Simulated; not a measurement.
# V_O (site 1) (+1) in a 56-atom cell of K2MoO4 (C2/m), part 2 of 2

Aim: the structure, spin and electronic states of V_O (site 1) in K2MoO4 (C2/m) with charge +1. The model is a cell of 56 host atoms with 1 O taken out.

Plane-wave PAW DFT, PBEsol; relaxation and single points of a defect supercell at fixed charge in a uniform background.

So far: Set-up; Geometry, PBEsol.

## Step 3: Levels and charges at this geometry

Level of this step: plane-wave PAW DFT, PBEsol; single point of a charged defect supercell on the structure relaxed with PBEsol.

The relaxed structure is kept and the sampling changed to a 2×2×2 shifted mesh. This run also reports how far each state near the gap is spread, and the spin density at the nuclei.

The sampling is now a 2×2×2 shifted mesh.

qp1_M1.point/input.yaml

```yaml
crystal:
  checkpoint: "../qp1_M1.relax.run"
  host: checkpoint
total_charge: 1
basis:
  ecutwfc: 420
  xc_grid: 2
hamiltonian:
  xc: pbesol
kpoints:
  mp_grid: { grid: [2, 2, 2], shift: [0.5, 0.5, 0.5] }
magnetization:
  spin_polarized: true
  initial_magnetization: 1
  spin_locking: { lock_magnetization: hard }
scf:
  occupations: { method: fermi_dirac, width: 0.01 }
  max_iter: 60
output:
  forces: true
  eigenvalues: true
  charged_corrections:
    epsilon: [2.71, 2.75, 2.72]
    static_epsilon: [[6.43, 0.0, -0.24], [0.0, 13.84, 0.0], [-0.24, 0.0, 5.46]]
    defect_position: [0.346946, 0.727723, 0.414362]
  eigenstates: { localisation: true }
  populations: true
  efg: {}
checkpoint:
  read: "../qp1_M1.relax.run"
  write: "../qp1_M1.point.run"
  compress: false
  write_wavefunctions: false
  write_every: 100000
```

The run is started by

```
$ dft run input.yaml --threads 4 --pin off --max-ram 7536MiB --backend cpu --events-out ev --progress --plain --runs-dir out
```

Numbers of over 12 decimals in the logs are rounded to 6 here.

The program printed:

```text
[...]
crystal.checkpoint: the structure is that of <dir>, a `relax` run, at its step 21: its result, under pbesol at a charge of 1 e; 55 atoms read, 0 with a starting moment; crystal.structure_sha256 for this input is
Mo: output.efg is read without spin–orbit coupling, which moves field gradients at and beside such atoms by some per cent and up to a factor of two; PAW files take it under magnetization.noncollinear and magnetization.spin_orbit
[...]
Crystal: 55 atoms, lattice volume = 1005.578 Å³
Basis set: ecut = 420 eV, 19613 PW (Γ), exchange–correlation on 144×160×192 points (8 copies of the dense FFT grid, shifted against one another)
Bands: 276, of which v1, the nominal top of the filled ones, is band 221 counted from 1 (220 counted from 0)
Symmetry: 1 space group operations
[...]
k-points: 4 of 8 (time reversal used)
[...]
Stability of the state it starts from, as read at its close in the collinear treatment: not read negative (Ritz values of 1 − χ₀K, real part plus size of imaginary part, from 0.99 to 1.1, by its mixing steps under no symmetry); [...]
Starting moments: Σ|m| = 1 μB on 55 of 55 sites; this step starts from the density that it was given
[...]
iter 1 solved again at ethr=1.87e-7 eV; its pass at ethr=3.10e-3 eV (dr2=8.23e-4 eV) is discarded
[...]
SCF iter   7: F=-80864.219221 eV  HF=-80864.219221 eV  |F-HF|=1.46e-9  |Δ(HF+E_count)|=   2.22e-8  Δρ=4.26e-7 (↑4.26e-7 ↓3.64e-7)  dr2=5.73e-9  dr2_m=3.42e-10  M=1.000 μB ∫|m|=1.074 μB  ethr=8.15e-12  ⟨swp⟩=3.2  Hψ=4470  notcnv=0
SCF 1 converged in 7 iterations: F = -80864.219221 eV  dr2 = 5.73e-9
[...]
SCF converged after 7 iterations
[...]
Magnetization: 1.0000 μB (221.0000 up, 220.0000 down)
Absolute magnetization: 1.0788 μB (∫|ρ↑−ρ↓|, with the PAW one-centre terms)
[...]
Per-site moments (μB) at R_I (Å): [(0.000101333, 1.081933), (1.783119755794976e-5, 1.091513), (8.417492675329231e-5, 1.131933), [... 52 left out ...]
Free energy (F): -80864.219221 eV
[...]
Internal energy: -80864.219221 eV  (E = F + TS)
E sigma→0 (E₀):  -80864.219221 eV
Fermi energy:    6.730214 (↑ 6.766369, ↓ 5.311676) eV
[...]
--- Forces (eV/Å), atoms counted from 1 ---
  atom   1  K     -0.00441170     0.00173966    -0.00132309
  atom   2  K     -0.00159081    -0.00178401    -0.00178247
  [... 2 atoms left out ...]
  atom   5  K      0.00170419    -0.00042555    -0.00191084
  [... 3 atoms left out ...]
  atom   9  K      0.00104221    -0.00140582    -0.00121122
  [... 4 atoms left out ...]
  atom  14  K     -0.00162159    -0.00043646    -0.00134577
  [... 8 atoms left out ...]
  atom  23  Mo    -0.00328248     0.00166384     0.01039387
  [... 1 atom left out ...]
  atom  25  O     -0.00956239     0.00658074    -0.01603525
  [... 6 atoms left out ...]
  atom  32  O     -0.00743992     0.00701567     0.00028511
  [... 2 atoms left out ...]
  atom  35  O      0.00037670    -0.00195252    -0.00550990
  [... 6 atoms left out ...]
  atom  42  O      0.00456073    -0.00690118    -0.00156835
  [... 11 atoms left out ...]
  atom  54  O      0.00514053     0.00073645     0.00080710
  [... 1 atom left out ...]
  max |Σ_I F_I| component: 7.73e-6 eV/Å
--- PAW observables at the nuclei: V_zz in 10²¹ V/m², potentials from the cell's mean, atoms counted from 1 ---
  atom   1  K  V_zz =    -2.165232   η = 0.8556   by run symmetry: allowed
            electrostatic potential = -2065.056834 V   contact ρ = 34665.181701 e/Å³   contact ρ_s (e/Å³): all electrons +0.007136, valence +0.007100
  [... 6 lines on atoms farther from the defect left out ...]
  atom   5  K  V_zz =    -2.004991   η = 0.6652   by run symmetry: allowed
[...]
atom   9  K  V_zz =    +1.541992   η = 0.9687   by run symmetry: allowed
[...]
atom  14  K  V_zz =    -2.444308   η = 0.9042   by run symmetry: allowed
[...]
atom  23  Mo V_zz =   +12.130744   η = 0.6645   by run symmetry: allowed
[...]
atom  25  O  V_zz =    +4.150347   η = 0.3365   by run symmetry: allowed
[...]
atom  32  O  V_zz =    -1.330602   η = 0.8374   by run symmetry: allowed
[...]
atom  35  O  V_zz =    -2.326714   η = 0.8709   by run symmetry: allowed
[...]
atom  42  O  V_zz =    +3.238357   η = 0.3451   by run symmetry: allowed
[...]
atom  54  O  V_zz =    +3.124320   η = 0.2473   by run symmetry: allowed
[...]
--- Charged-cell corrections in eV (Makov–Payne, q = +1.000 e, ε = [2.710, 2.750, 2.720] of the electrons, [[6.430, 0.000, -0.240], [0.000, 13.840, 0.000], [-0.240, 0.000, 5.460]] with the ions) ---
[...]
F Makov-Payne    = n/a  (the rows are of the electrons' constant alone; dft place-levels tells what screens the charge)
[...]
--- Band table (eV; the first three rows and the last of 8) ---
[...]
[... further k-points left out ...]
--- Löwdin populations: 55 sites ---
  site symbol       q [e]    m [muB]
     0      K      8.1831     0.0020
     1      K      8.1854     0.0001
  [... 2 atoms left out ...]
     4      K      8.1916     0.0138
  [... 3 atoms left out ...]
     8      K      8.1944     0.0128
  [... 4 atoms left out ...]
    13      K      8.1907     0.0109
  [... 8 atoms left out ...]
    22     Mo     12.6779     0.7063
  [... 1 atom left out ...]
    24      O      6.7278     0.0188
  [... 6 atoms left out ...]
    31      O      6.7187     0.0008
  [... 2 atoms left out ...]
    34      O      6.6843     0.0819
  [... 6 atoms left out ...]
    41      O      6.6569     0.0347
  [... 11 atoms left out ...]
    53      O      6.6807     0.0177
  [... 1 atom left out ...]
  spilling = 0.005843 (of n_electrons = 441.000000)
```

The job ended after 2.6 min (4 threads of Arm Neoverse V2, shared host; peak memory 5.4 GiB; 9.7 min of CPU time).

Reading the cycles: dr2 is the Hartree energy of the density residual (eV), the measure of convergence; HF is the Harris–Foulkes estimate of the energy, which meets the free energy F at convergence.

Under PBEsol at a 2×2×2 shifted mesh the largest force component on this structure is 0.02 eV/Å.

States next to the filling edge at the first k-point, on the run's own zero (eigenstates.tsv). The participation number counts the atoms that a state is spread over, of 55; bands count from 0.

```tsv
spin	band	energy (eV)	occupation	participation	largest share on	share
down	214	3.260	1.00	11.8	O54	0.17
down	215	3.278	1.00	25.2	O54	0.06
down	216	3.298	1.00	14.5	O29	0.15
down	217	3.337	1.00	21.3	O29	0.09
down	218	3.361	1.00	9.9	O51	0.18
down	219	3.427	1.00	9.5	O55	0.19
down	220	7.178	0.00	4.0	Mo23	0.47
down	221	7.436	0.00	5.4	Mo18	0.33
down	222	7.465	0.00	5.6	Mo18	0.32
down	223	7.957	0.00	21.6	Mo18	0.10
down	224	8.005	0.00	12.1	Mo19	0.17
up	215	3.274	1.00	24.5	O47	0.07
up	216	3.296	1.00	13.6	O29	0.16
up	217	3.336	1.00	21.6	O29	0.08
up	218	3.358	1.00	10.0	O51	0.17
up	219	3.426	1.00	9.5	O55	0.19
up	220	6.278	1.00	3.4	Mo23	0.51
up	221	7.256	0.00	4.9	Mo23	0.39
up	222	7.374	0.00	5.0	Mo18	0.38
up	223	7.883	0.00	6.1	Mo18	0.35
up	224	7.978	0.00	13.7	Mo19	0.20
up	225	8.085	0.00	11.7	Mo19	0.22
```

Under PBEsol at the first k-point of a 2×2×2 shifted mesh, the highest filled state is spin up, spread over 3 of 55 atoms, and the lowest empty one, 0.90 eV above it, is spin down, spread over 4 of 55 atoms.

Löwdin populations of the atoms near the centre, and their excess over far atoms of the same element, which can also hold differences between inequivalent host sites (the log counts sites from 0):

```tsv
atom	distance from the centre (Å)	electrons	excess
O25	1.59	6.728	0.022
Mo23	1.74	12.678	0.225
O54	2.48	6.681	-0.026
K9	2.74	8.194	0.012
O35	2.79	6.684	-0.022
K1	3.02	8.183	0.001
O42	3.08	6.657	-0.049
O32	3.11	6.719	0.012
```

The largest moments in the atoms' spheres: Mo23 0.26, O35 0.06, Mo18 0.02, O42 0.02, O25 0.01, K9 0.00 μB.

Isotropic hyperfine couplings from the contact spin densities (Fermi contact term with core polarisation, no dipolar part), the largest:

```tsv
atom	isotope	distance from the centre (Å)	contact spin density (e/Å³)	A (MHz)
Mo23	95Mo	1.74	7.95	-344.8
O25	17O	1.59	0.897	-80.6
Mo18	95Mo	3.28	0.707	-30.7
O35	17O	2.79	0.0825	-7.4
O42	17O	3.08	0.0646	-5.8
K14	39K	3.12	0.165	5.1
K5	39K	3.14	0.127	3.9
K9	39K	2.74	0.109	3.4
O48	17O	4.26	0.0215	-1.9
O45	17O	3.79	0.0181	-1.6
```

From the caveats of place-levels on the PBEsol run of this state at a 2×2×2 shifted mesh, each cut to its opening words:

- charge +1 (1 μB): its alignment with the host at atomic sites is doubtful: a part of the defect, O at [0.4144, 0.5110, 0.3469], stands 3.17 Å off the defect's place or the [...]
- charge +1 (1 μB): its displacements don't fall off away from the defect: farther atoms stand 0.09 Å off the host's places

## Step 4: What came out

| Item | Value |
| --- | --- |
| charge | +1 |
| total moment | 1.00 μB, locked in the input |
| energy gained in the first finished relaxation of this state as set up | 2.12 eV, from the randomly displaced start |
| largest displacement from the ideal sites | 1.67 Å |
| atoms nearest to the centre | O 1.59, Mo 1.74, O 2.48, K 2.74, O 2.79, K 3.02 Å |
| correction by place-levels, image charge and alignment (PBEsol) | 0.16 eV |
| highest filled state at the first k-point | spin up, spread over 3 of 55 atoms |
| lowest empty state at the first k-point | 0.90 eV above it, spin down, spread over 4 of 55 atoms |
| largest contact hyperfine coupling | -345 MHz (95Mo, Mo23) |

What this shows: At charge +1 the cell relaxes by 2.12 eV from its start (a figure that depends in part on that start) in its first finished relaxation; after the last one (PBEsol) atoms stand up to 1.67 Å from the ideal sites; at the first k-point the highest filled state is spread over 3 of 55 atoms and the lowest empty one lies 0.90 eV above it. place-levels (PBEsol) holds charge +1 at 1 μB, and puts (+2/+1) at 2.36 eV and (+1/0) at 2.45 eV above the valence top, with a gap of 4.33 eV. The energy fell by 2.121 eV from the randomly displaced start; against the sites as typed, O25 ends farthest off, by 1.67 Å, once the mean shift is taken out. Against a neutral run at the same places, place-levels reads the difference in charge as narrow (1.17 Å where it is widest against the cell, wide from 1.32 Å); the carrier so read can be that of either run. Keep in mind: PBEsol makes the gap too small and tends to spread out bound carriers.

[Logs are printed without paths, hosts, clocks, repeated set-up lines and the standing remarks that a program may print on its own settings, such as how far it seeks lower states.]

[Hosts, paths, dates, database ids (printed as entryN), source tags and the programs' standing remarks are cut or masked in the printed files.]

[A defect's name tells the site on which it was built; relaxed atoms can leave that site.]

[For some hosts the program warned that the k-mesh of the response run may be too coarse for force constants and the static dielectric constant; such warnings are not shown here.]
